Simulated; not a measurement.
# The valence band of Cu3N as photoemission sees it, part 2 of 3

Aim: the valence spectrum of Cu3N from He I to hard X-rays, and which orbitals make each feature.

DFT, PBEsol, plane-wave PAW, default files, scalar-relativistic (the session's first sound run).

So far: Starting point; Self-consistent run, DOS and bands.

The database entry behind the starting cell differs from later determinations by our own check (0.1 to 0.3 % short, probably kX units), so it need not match the best structure at ambient conditions.

## Step 2: Self-consistent run, DOS and bands (continued)

Table of broadened DOS, unweighted empty DOS by E, zero at the Fermi level; read off at these points:

| E (eV) | broadened DOS, unweighted empty DOS (states/eV/cell) |
| --- | --- |
| -0.93 | 0 |
| -0.62 | 8.0e-6 |
| -0.23 | 0.00242 |
| -0.03 | 0.0155 |
| 0.07 | 0.0318 |
| 0.38 | 0.141 |
| 0.68 | 0.306 |
| 1.07 | 0.572 |
| 1.38 | 0.907 |
| 1.68 | 1.37 |
| 2.08 | 1.86 |
| 2.38 | 1.49 |
| 2.67 | 1.36 |
| 3.08 | 2.19 |
| 3.38 | 1.78 |
| 3.67 | 1.21 |
| 3.98 | 1.08 |
| 4.38 | 1.53 |
| 4.47 | 1.57 |
| 4.67 | 1.44 |
| 4.97 | 1.20 |
| 5.38 | 1.28 |
| 5.67 | 1.16 |
| 5.97 | 1.07 |
| 6.38 | 1.20 |
| 6.67 | 1.59 |
| 6.97 | 2.52 |
| 7.08 | 2.66 |
| 7.28 | 2.56 |
| 7.67 | 2.24 |
| 7.97 | 1.84 |
| 8.28 | 1.62 |
| 8.68 | 1.23 |
| 8.97 | 0.921 |
| 9.28 | 1.25 |
| 9.68 | 1.22 |
| 9.97 | 1.38 |
| 10.18 | 1.53 |
| 10.28 | 1.52 |
| 10.57 | 1.21 |
| 10.97 | 0.947 |
| 11.28 | 1.18 |

The spectra weight each projected shell by its atomic cross section (Dirac–Hartree–Slater) and angular factor, for linear light with the analyser at 54.7° from the polarisation. Broadening, on top of any smearing of the DOS itself: a Gaussian of 0.45 eV and a Lorentzian of 0.1 eV plus 0 times the binding energy (full widths), Fermi edge at 77 K. Curves are cut 10 eV under the photon energy, above any shell that the free atom's threshold puts out of reach, or at the lower edge of the window: 18.4 eV at 60 eV, 18.4 eV at 1253.6 eV, 18.4 eV at 1486.7 eV and 18.4 eV at 5414.7 eV. A star in tables and legends marks shells that hold the states left over by the projection (0.9 % of the filled ones), a stand-in for orbitals that the files don't project on. Dipole terms alone, which is rough above 3 keV; no background, satellites or final-state effects.

Share of each shell in the spectrum's area (%), by photon energy:

| shell | 60 eV | 1253.6 eV | 1486.7 eV | 5414.7 eV |
| --- | --- | --- | --- | --- |
| Cu 4s | 0.2 | 2.1 | 2.7 | 19.8 |
| Cu 3d | 89.3 | 94.1 | 93.1 | 70.2 |
| N 2s | 2.0 | 3.2 | 3.6 | 9.3 |
| N 2p | 8.5 | 0.5 | 0.5 | 0.4 |

Cross sections used, in Mb an electron:

| shell | 60 eV | 1253.6 eV | 1486.7 eV | 5414.7 eV |
| --- | --- | --- | --- | --- |
| Cu 4s | 0.028 | 3.9e-4 | 2.8e-4 | 1.9e-5 |
| Cu 3d | 1.0 | 0.0014 | 8.0e-4 | 5.5e-6 |
| N 2s | 0.42 | 9.1e-4 | 5.8e-4 | 1.4e-5 |
| N 2p | 0.61 | 5.1e-5 | 2.8e-5 | 1.8e-7 |

At this lattice the functional leaves a pressure of -4.1 GPa, which narrows the bands against the functional's own equilibrium. The starting moments died away, so the state found is non-magnetic. At the Fermi level the DOS is 0.01 states/eV a cell, a small value.

## Step 3: With a Hubbard U

This step: DFT, PBEsol+U, plane-wave PAW, default files, scalar-relativistic.

Semilocal functionals spread d and f electrons too much; a Hubbard U localises them.

Contents of input.yaml:

```yaml
crystal:
  lattice:
    - [3.807, 0.0, 0.0]
    - [0.0, 3.807, 0.0]
    - [0.0, 0.0, 3.807]
  atoms:
    - { symbol: Cu, position: [0.0, 0.0, 0.5], spin: 0.6 }
    - { symbol: Cu, position: [0.0, 0.5, 0.0], spin: -0.6 }
    - { symbol: Cu, position: [0.5, 0.0, 0.0], spin: 0.6 }
    - { symbol: "N", position: [0.0, 0.0, 0.0] }
magnetization:
  spin_polarized: true
kpoints:
  mp_grid: { grid: [8, 8, 8] }
  band_path:
    path:
      - [[0.0, 0.0, 0.0], [0.0, 0.5, 0.0], [0.5, 0.5, 0.0], [0.0, 0.0, 0.0], [0.5, 0.5, 0.5], [0.0, 0.5, 0.0]]
      - [[0.5, 0.5, 0.5], [0.5, 0.5, 0.0]]
    npoints: 15
scf:
  occupations: { method: fermi_dirac, width: 0.02 }
  n_extra_bands: 12
hamiltonian:
  xc: pbesol
  pseudopotentials: { kind: paw }
  hubbard: [{ species: Cu, l: d, u_eff: 6 }]
output:
  forces: true
  stress: true
  dos:
    projected: true
    de: 0.05
    e_range: [-30, 12]
    nscf_kmesh: { grid: [12, 12, 12] }
  fatbands: true
```

The run is started by

```bash
$ dft run input.yaml --threads 2 --pin off --max-ram 4096MiB --backend cpu --events-out ev --progress --plain --runs-dir out
```

Numbers of over 12 decimals in the logs are rounded to 6 here.

The log of the run:

```text
Cu: projections on atomic orbitals take those of the free atom [Ne] 3s2 3p6 3d10 4s1, of charge +0.00 (hamiltonian.pseudopotentials.projection_atoms); the dataset's partial waves leave at most 2.0e-6 of an orbital's norm unspanned inside its sphere
N: projections on atomic orbitals take those of the free atom [He] 2s2 2p3, of charge +0.00 (hamiltonian.pseudopotentials.projection_atoms); the dataset's partial waves leave at most 9.3e-9 of an orbital's norm unspanned inside its sphere
[...]
Crystal: 4 atoms, lattice volume = 55.176 Å³
Basis set: ecut = 420 eV, 1045 PW (Γ), exchange–correlation on 54×54×54 points (8 copies of the dense FFT grid, shifted against one another)
Bands: 43, of which v1, the nominal top of the filled ones, is band 31 counted from 1 (30 counted from 0)
Symmetry: 16 space group operations
[...]
k-points: 75 of 512
[...]
Starting moments: Σ|m| = 1.8 μB on 3 of 4 sites
[...]
iter 1 solved again at ethr=2.86e-3 eV; its pass at ethr=3.10e-3 eV (dr2=1.77e0 eV) is discarded
[...]
SCF iter  15: F=-20141.540704 eV  HF=-20141.540704 eV  |F-HF|=1.31e-8  |Δ(HF+E_count)|=   7.53e-9  Δρ=2.18e-6 (↑2.18e-6 ↓2.09e-6)  dr2=1.30e-8  dr2_m=1.04e-11  M=0.000 μB ∫|m|=0.000 μB  ethr=1.61e-10  ⟨swp⟩=8.5  Hψ=26903  notcnv=0
SCF 1 converged in 15 iterations: F = -20141.540704 eV  dr2 = 1.30e-8
[...]
NSCF: frozen V_eff on 92 k-points
[...]
SCF converged after 15 iterations
Magnetization: 0.0000 μB (31.0000 up, 31.0000 down)
Absolute magnetization: 0.0000 μB (∫|ρ↑−ρ↓|, with the PAW one-centre terms)
[...]
Per-site moments (μB) at R_I (Å): [(5.553338548885355e-7, 0.78519375), (9.861096263686609e-8, 0.78519375), (5.553338552416171e-7, 0.78519375), (9.342462821340602e-7, 0.78519375)]
Free energy (F): -20141.540704 eV
[...]
Internal energy: -20141.540704 eV  (E = F + TS)
E sigma→0 (E₀):  -20141.540704 eV
Fermi energy:    10.682406 eV
[...]
--- Stress (GPa, compression-positive) ---
       -0.444664       0.000000       0.000000
        0.000000      -0.444684       0.000000
        0.000000       0.000000      -0.444664
  P = ⅓ Tr σ = -0.4447 GPa (-4.447 kbar)
--- Band table (eV; the first three rows and the last of 150) ---
  k-point 0 ↑: bands = [... 27 lower, 6.9275, 6.9750, 6.9750, 6.9750, 11.5966, 16.4557, 16.4557, 17.6494, ... 8 higher]
  k-point 1 ↑: bands = [... 27 lower, 6.9751, 7.2238, 7.3399, 7.3399, 11.8108, 15.6801, 16.5527, 17.7315, ... 8 higher]
  k-point 2 ↑: bands = [... 27 lower, 6.9752, 7.3881, 7.9027, 7.9027, 12.2149, 14.7796, 16.8551, 17.9508, ... 8 higher]
  k-point 74 ↓: bands = [... 27 lower, 6.8870, 10.1624, 10.1624, 10.1624, 11.8471, 11.8471, 11.8471, 17.2007, ... 8 higher]
Occupation matrices written to <dir>
```

The job ended after 41 s (2 threads of Arm Neoverse V2, shared host; peak memory 0.76 GiB).

Numbers from this step:

* free energy: -20141.5407 eV
* Fermi energy: 10.68 eV
* pressure: -0.4447 GPa
* gap on the k-mesh: 1.040 eV
* zero of energy: valence-band maximum
* share of occupied states in no projected shell: 0.0066 of the occupied states in the window
* gap on the path: 1.040 eV
* least direct gap on the path: 1.606 eV
* valence top on path: 0 eV

The electronic bands at the labelled points (eV, zero at the valence-band maximum; # counts the bands kept):

| point | up #16 | up #17 | up #18 | up #19 | down #16 | down #17 | down #18 | down #19 |
| --- | --- | --- | --- | --- | --- | --- | --- | --- |
| Γ | -3.19 | -3.19 | -3.19 | 1.43 | -3.19 | -3.19 | -3.19 | 1.43 |
| 0.53 of the way | -2.79 | -2.19 | -2.19 | 2.10 | -2.79 | -2.19 | -2.19 | 2.10 |
| X | -3.19 | -1.66 | -1.66 | 2.27 | -3.19 | -1.66 | -1.66 | 2.27 |
| 0.47 of the way | -2.90 | -1.48 | -1.21 | 3.18 | -2.90 | -1.48 | -1.21 | 3.18 |
| M | -1.40 | -1.40 | -0.72 | 1.04 | -1.40 | -1.40 | -0.72 | 1.04 |
| 0.53 of the way | -2.84 | -1.76 | -1.69 | 2.66 | -2.84 | -1.76 | -1.69 | 2.66 |
| Γ | -3.19 | -3.19 | -3.19 | 1.43 | -3.19 | -3.19 | -3.19 | 1.43 |
| 0.47 of the way | -3.24 | -1.25 | -1.25 | 3.12 | -3.24 | -1.25 | -1.25 | 3.12 |
| R | 0.00 | 0.00 | 0.00 | 1.69 | 0.00 | 0.00 | 0.00 | 1.69 |
| 0.47 of the way | -2.13 | -1.40 | -0.42 | 3.10 | -2.13 | -1.40 | -0.42 | 3.10 |
| X | -3.19 | -1.66 | -1.66 | 2.27 | -3.19 | -1.66 | -1.66 | 2.27 |
| jump to R | 0.00 | 0.00 | 0.00 | 1.69 | 0.00 | 0.00 | 0.00 | 1.69 |
| 0.47 of the way | -0.98 | -0.98 | -0.26 | 1.35 | -0.98 | -0.98 | -0.26 | 1.35 |
| M | -1.40 | -1.40 | -0.72 | 1.04 | -1.40 | -1.40 | -0.72 | 1.04 |

Of the projections kept (Cu s, Cu d, N s, N p, not projected), the largest for each band there; the rest of the weight can lie on other orbitals:

| point | up #16 | up #17 | up #18 | up #19 | down #16 | down #17 | down #18 | down #19 |
| --- | --- | --- | --- | --- | --- | --- | --- | --- |
| Γ | Cu d 1.00 | Cu d 1.00 | Cu d 1.00 | N s 0.42 | Cu d 1.00 | Cu d 1.00 | Cu d 1.00 | N s 0.42 |
| X | Cu d 1.00 | N p 0.58 | N p 0.58 | Cu s 0.51 | Cu d 1.00 | N p 0.58 | N p 0.58 | Cu s 0.51 |
| M | Cu d 0.52 | Cu d 0.52 | N p 0.63 | not projected 0.97 | Cu d 0.52 | Cu d 0.52 | N p 0.63 | not projected 0.97 |
| Γ | Cu d 1.00 | Cu d 1.00 | Cu d 1.00 | N s 0.42 | Cu d 1.00 | Cu d 1.00 | Cu d 1.00 | N s 0.42 |
| R | Cu d 0.44 | Cu d 0.44 | Cu d 0.44 | not projected 1.00 | Cu d 0.44 | Cu d 0.44 | Cu d 0.44 | not projected 1.00 |
| X | Cu d 1.00 | N p 0.58 | N p 0.58 | Cu s 0.51 | Cu d 1.00 | N p 0.58 | N p 0.58 | Cu s 0.51 |

At this level the gap is 1.04 eV on the path. No moment survives the cycle: this start ends non-magnetic.

## Step 4: With LDA

This step: DFT, LDA, plane-wave PAW, default files, scalar-relativistic.

The run is repeated with LDA on the same cell, to see how much the levels hang on the functional.

Changes to input.yaml since step 3:

```diff
@@ -23,5 +23,4 @@
 hamiltonian:
-  xc: pbesol
+  xc: lda
   pseudopotentials: { kind: paw }
-  hubbard: [{ species: Cu, l: d, u_eff: 6 }]
 output:
```

The log of the run:

```text
[...]
Crystal: 4 atoms, lattice volume = 55.176 Å³
Basis set: ecut = 420 eV, 1045 PW (Γ)
Bands: 43, of which v1, the nominal top of the filled ones, is band 31 counted from 1 (30 counted from 0)
Symmetry: 16 space group operations
[...]
k-points: 75 of 512
[...]
Starting moments: Σ|m| = 1.8 μB on 3 of 4 sites
[...]
SCF iter   1: F=—  HF=-20040.578536 eV  |F-HF|=—  |Δ(HF+E_count)|=         —  Δρ=9.57e-2 (↑9.57e-2 ↓7.04e-2)  dr2=6.13e0  dr2_m=1.59e0  M=0.043 μB ∫|m|=0.341 μB  β_m=0.30  ethr=3.10e-3  ⟨swp⟩=5.5  Hψ=23735  notcnv=0  defer=14
[...]
spin=Collinear: Kerker preconditioning applied to the charge; magnetization (m = ρ↑ − ρ↓) channel mixes plain (no charge-response kernel on spin).
SCF iter   2: F=—  HF=-20039.948227 eV  |F-HF|=—  |Δ(HF+E_count)|=   6.30e-1  Δρ=4.88e-2 (↑4.88e-2 ↓4.57e-2)  dr2=4.71e-1  dr2_m=9.99e-1  M=0.001 μB ∫|m|=0.220 μB  β_m=0.30  ethr=3.10e-3  ⟨swp⟩=2.4  Hψ=11092  notcnv=0  defer=750
[...]
SCF iter  16: F=-20039.814260 eV  HF=-20039.814260 eV  |F-HF|=1.53e-10  |Δ(HF+E_count)|=   1.45e-9  Δρ=6.42e-7 (↑4.67e-7 ↓6.42e-7)  dr2=4.71e-10  dr2_m=3.31e-11  M=0.000 μB ∫|m|=0.000 μB  ethr=2.37e-11  ⟨swp⟩=3.0  Hψ=14495  notcnv=0
SCF 1 converged in 16 iterations: F = -20039.814260 eV  dr2 = 4.71e-10
[...]
SCF converged after 16 iterations
Magnetization: 0.0000 μB (31.0000 up, 31.0000 down)
Absolute magnetization: 0.0000 μB (∫|ρ↑−ρ↓|, with the PAW one-centre terms)
[...]
Per-site moments (μB) at R_I (Å): [(-8.884799487665711e-7, 0.78519375), (2.0132733323213312e-7, 0.78519375), (-8.884799486053189e-7, 0.78519375), (-3.3701204429563655e-7, 0.78519375)]
Free energy (F): -20039.814260 eV
[...]
Internal energy: -20039.814233 eV  (E = F + TS)
E sigma→0 (E₀):  -20039.814247 eV
Entropy (-TS):   -0.000027 eV (-0.007 meV/atom)
Fermi energy:    10.933758 eV
[...]
--- Stress (GPa, compression-positive) ---
       -8.677325       0.000000       0.000000
        0.000000      -8.677336       0.000000
        0.000000       0.000000      -8.677325
  P = ⅓ Tr σ = -8.6773 GPa (-86.773 kbar)
--- Band table (eV; the first three rows and the last of 150) ---
  k-point 0 ↑: bands = [... 27 lower, 9.0219, 9.0219, 9.0219, 9.0631, 11.9024, 16.0616, 16.0616, 17.3971, ... 8 higher]
  k-point 1 ↑: bands = [... 27 lower, 9.0219, 9.0236, 9.0657, 9.0657, 12.0765, 15.3665, 16.1548, 17.4728, ... 8 higher]
  k-point 2 ↑: bands = [... 27 lower, 8.9102, 9.0221, 9.1941, 9.1941, 12.3887, 14.5630, 16.4462, 17.6716, ... 8 higher]
  k-point 74 ↓: bands = [... 27 lower, 8.9791, 10.8395, 10.8395, 10.8395, 11.6125, 11.6125, 11.6125, 17.0560, ... 8 higher]
```

Wall time 40 s (2 threads); peak memory 0.59 GiB.

Numbers from this step:

- free energy: -20039.8143 eV
- Fermi energy: 10.93 eV
- gap by band count: 0.1883 eV
- pressure: -8.677 GPa
- zero of energy: Fermi level
- share of occupied states in no projected shell: 0.0084 of the occupied states in the window
- DOS at the Fermi level: 0.001 states/eV/cell

Electronic bands along the path, in eV, zero at the Fermi level; # counts the bands kept:

| point | up #16 | up #17 | up #18 | up #19 | down #16 | down #17 | down #18 | down #19 |
| --- | --- | --- | --- | --- | --- | --- | --- | --- |
| Γ | -1.91 | -1.91 | -1.87 | 0.97 | -1.91 | -1.91 | -1.87 | 0.97 |
| 0.53 of the way | -1.91 | -1.72 | -1.72 | 1.48 | -1.91 | -1.72 | -1.72 | 1.48 |
| X | -1.91 | -1.51 | -1.51 | 1.50 | -1.91 | -1.51 | -1.51 | 1.50 |
| 0.47 of the way | -2.19 | -1.29 | -1.13 | 2.31 | -2.19 | -1.29 | -1.13 | 2.31 |
| M | -1.16 | -1.16 | -0.78 | 0.09 | -1.16 | -1.16 | -0.78 | 0.09 |
| 0.53 of the way | -2.10 | -1.44 | -1.36 | 2.00 | -2.10 | -1.44 | -1.36 | 2.00 |
| Γ | -1.91 | -1.91 | -1.87 | 0.97 | -1.91 | -1.91 | -1.87 | 0.97 |
| 0.47 of the way | -1.92 | -1.07 | -1.07 | 2.40 | -1.92 | -1.07 | -1.07 | 2.40 |
| R | -0.10 | -0.10 | -0.10 | 0.68 | -0.10 | -0.10 | -0.10 | 0.68 |
| 0.47 of the way | -1.98 | -1.28 | -0.44 | 2.27 | -1.98 | -1.28 | -0.44 | 2.27 |
| X | -1.91 | -1.51 | -1.51 | 1.50 | -1.91 | -1.51 | -1.51 | 1.50 |
| jump to R | -0.10 | -0.10 | -0.10 | 0.68 | -0.10 | -0.10 | -0.10 | 0.68 |
| 0.47 of the way | -0.98 | -0.98 | -0.34 | 0.36 | -0.98 | -0.98 | -0.34 | 0.36 |
| M | -1.16 | -1.16 | -0.78 | 0.09 | -1.16 | -1.16 | -0.78 | 0.09 |

Of the projections kept (Cu s, Cu d, N s, N p, not projected), the largest for each band there; the rest of the weight can lie on other orbitals:

| point | up #16 | up #17 | up #18 | up #19 | down #16 | down #17 | down #18 | down #19 |
| --- | --- | --- | --- | --- | --- | --- | --- | --- |
| Γ | Cu d 1.00 | Cu d 1.00 | Cu d 1.00 | Cu d 0.41 | Cu d 1.00 | Cu d 1.00 | Cu d 1.00 | Cu d 0.41 |
| X | Cu d 1.00 | Cu d 0.68 | Cu d 0.68 | Cu s 0.43 | Cu d 1.00 | Cu d 0.68 | Cu d 0.68 | Cu s 0.43 |
| M | Cu d 0.71 | Cu d 0.71 | Cu d 0.56 | not projected 0.94 | Cu d 0.71 | Cu d 0.71 | Cu d 0.56 | not projected 0.94 |
| Γ | Cu d 1.00 | Cu d 1.00 | Cu d 1.00 | Cu d 0.41 | Cu d 1.00 | Cu d 1.00 | Cu d 1.00 | Cu d 0.41 |
| R | Cu d 0.57 | Cu d 0.57 | Cu d 0.57 | not projected 1.00 | Cu d 0.57 | Cu d 0.57 | Cu d 0.57 | not projected 1.00 |
| X | Cu d 1.00 | Cu d 0.68 | Cu d 0.68 | Cu s 0.43 | Cu d 1.00 | Cu d 0.68 | Cu d 0.68 | Cu s 0.43 |

Side by side:

| quantity | this run | base run | difference |
| --- | --- | --- | --- |
| DOS at the Fermi level (states/eV/cell) | 0.001 | 0.0057 | -0.0047 |

The starting moments have collapsed: the run ends non-magnetic.

## Step 5: A coarser DOS mesh

This step: DFT, PBEsol, plane-wave PAW, default files, scalar-relativistic.

A coarser mesh is cheaper; this run shows what it does to the DOS. The DOS is also smeared by Gaussians here, in place of tetrahedra.

input.yaml, the sections that differ from step 4:

```yaml
kpoints:
  mp_grid: { grid: [8, 8, 8] }
hamiltonian:
  xc: pbesol
  pseudopotentials: { kind: paw }
output:
  forces: true
  stress: true
  dos:
    projected: true
    de: 0.05
    e_range: [-30, 12]
    nscf_kmesh: { grid: [4, 4, 4] }
    method: { smearing: { sigma: 0.1, scheme: gaussian } }
# crystal, magnetization, scf: as in step 4
```

The log of the run:

```text
[...]
Crystal: 4 atoms, lattice volume = 55.176 Å³
Basis set: ecut = 420 eV, 1045 PW (Γ), exchange–correlation on 54×54×54 points (8 copies of the dense FFT grid, shifted against one another)
Bands: 43, of which v1, the nominal top of the filled ones, is band 31 counted from 1 (30 counted from 0)
Symmetry: 16 space group operations
[...]
k-points: 75 of 512
[...]
Starting moments: Σ|m| = 1.8 μB on 3 of 4 sites
[...]
SCF iter   1: F=—  HF=-20144.336124 eV  |F-HF|=—  |Δ(HF+E_count)|=         —  Δρ=9.42e-2 (↑9.42e-2 ↓6.93e-2)  dr2=5.99e0  dr2_m=1.57e0  M=0.038 μB ∫|m|=0.348 μB  β_m=0.30  ethr=3.10e-3  ⟨swp⟩=5.4  Hψ=23668  notcnv=0  defer=12
[...]
SCF iter  17: F=-20143.646438 eV  HF=-20143.646438 eV  |F-HF|=2.18e-11  |Δ(HF+E_count)|=  6.62e-10  Δρ=1.56e-7 (↑1.56e-7 ↓1.18e-7)  dr2=2.61e-11  dr2_m=4.88e-12  M=0.000 μB ∫|m|=0.000 μB  ethr=1.46e-12  ⟨swp⟩=2.1  Hψ=11608  notcnv=0
SCF 1 converged in 17 iterations: F = -20143.646438 eV  dr2 = 2.61e-11
[...]
SCF converged after 17 iterations
Magnetization: 0.0000 μB (31.0000 up, 31.0000 down)
Absolute magnetization: 0.0000 μB (∫|ρ↑−ρ↓|, with the PAW one-centre terms)
[...]
Per-site moments (μB) at R_I (Å): [(-2.986842371870084e-7, 0.78519375), (-6.385577852967665e-8, 0.78519375), (-2.9868423725460094e-7, 0.78519375), (-2.76906476356369e-7, 0.78519375)]
Free energy (F): -20143.646438 eV
[...]
Internal energy: -20143.646339 eV  (E = F + TS)
E sigma→0 (E₀):  -20143.646388 eV
Entropy (-TS):   -0.000098 eV (-0.025 meV/atom)
Fermi energy:    11.169866 eV
[...]
--- Stress (GPa, compression-positive) ---
       -4.068421       0.000000       0.000000
        0.000000      -4.068418       0.000000
        0.000000       0.000000      -4.068421
  P = ⅓ Tr σ = -4.0684 GPa (-40.684 kbar)
--- Band table (eV; the first three rows and the last of 150) ---
  k-point 0 ↑: bands = [... 27 lower, 9.2887, 9.2887, 9.2887, 9.3388, 12.1072, 16.3429, 16.3429, 17.6437, ... 8 higher]
  k-point 1 ↑: bands = [... 27 lower, 9.2888, 9.2994, 9.3314, 9.3314, 12.2820, 15.6273, 16.4368, 17.7187, ... 8 higher]
  k-point 2 ↑: bands = [... 27 lower, 9.1865, 9.2890, 9.4566, 9.4566, 12.5983, 14.8022, 16.7311, 17.9140, ... 8 higher]
  k-point 74 ↓: bands = [... 27 lower, 9.2507, 11.1080, 11.1080, 11.1080, 11.8235, 11.8235, 11.8235, 17.1683, ... 8 higher]
```

Wall time 19 s (2 threads); peak memory 0.5 GiB; 37 s of CPU time.

This step gave:

| Quantity | Value |
| --- | --- |
| free energy | -20143.6464 eV |
| Fermi energy | 11.17 eV |
| gap by band count | 0.1236 eV |
| pressure | -4.068 GPa |
| share of occupied states in no projected shell | 0.0082 of the occupied states in the window |
| DOS at the Fermi level | 0.6816 states/eV/cell |

Side by side:

| quantity | this run | base run | difference |
| --- | --- | --- | --- |
| DOS at the Fermi level (states/eV/cell) | 0.6816 | 0.0057 | 0.676 |

No moment survives the cycle: this start ends non-magnetic.

[end of part 2 of 3]

[Logs are printed without paths, hosts, clocks, repeated set-up lines and the standing remarks that a program may print on its own settings, such as how far it seeks lower states.]

[Hosts, paths, dates, database ids (printed as entryN), source tags and the programs' standing remarks are cut or masked in the printed files.]

[Maps of the electrostatic potential energy from the program leave out the sawtooth potential of an applied field or a dipole correction, so their vacuum need not be flat; work functions include it.]

[Peak lists hold at most the 14 tallest peaks of each spectrum; further lines can be left out.]
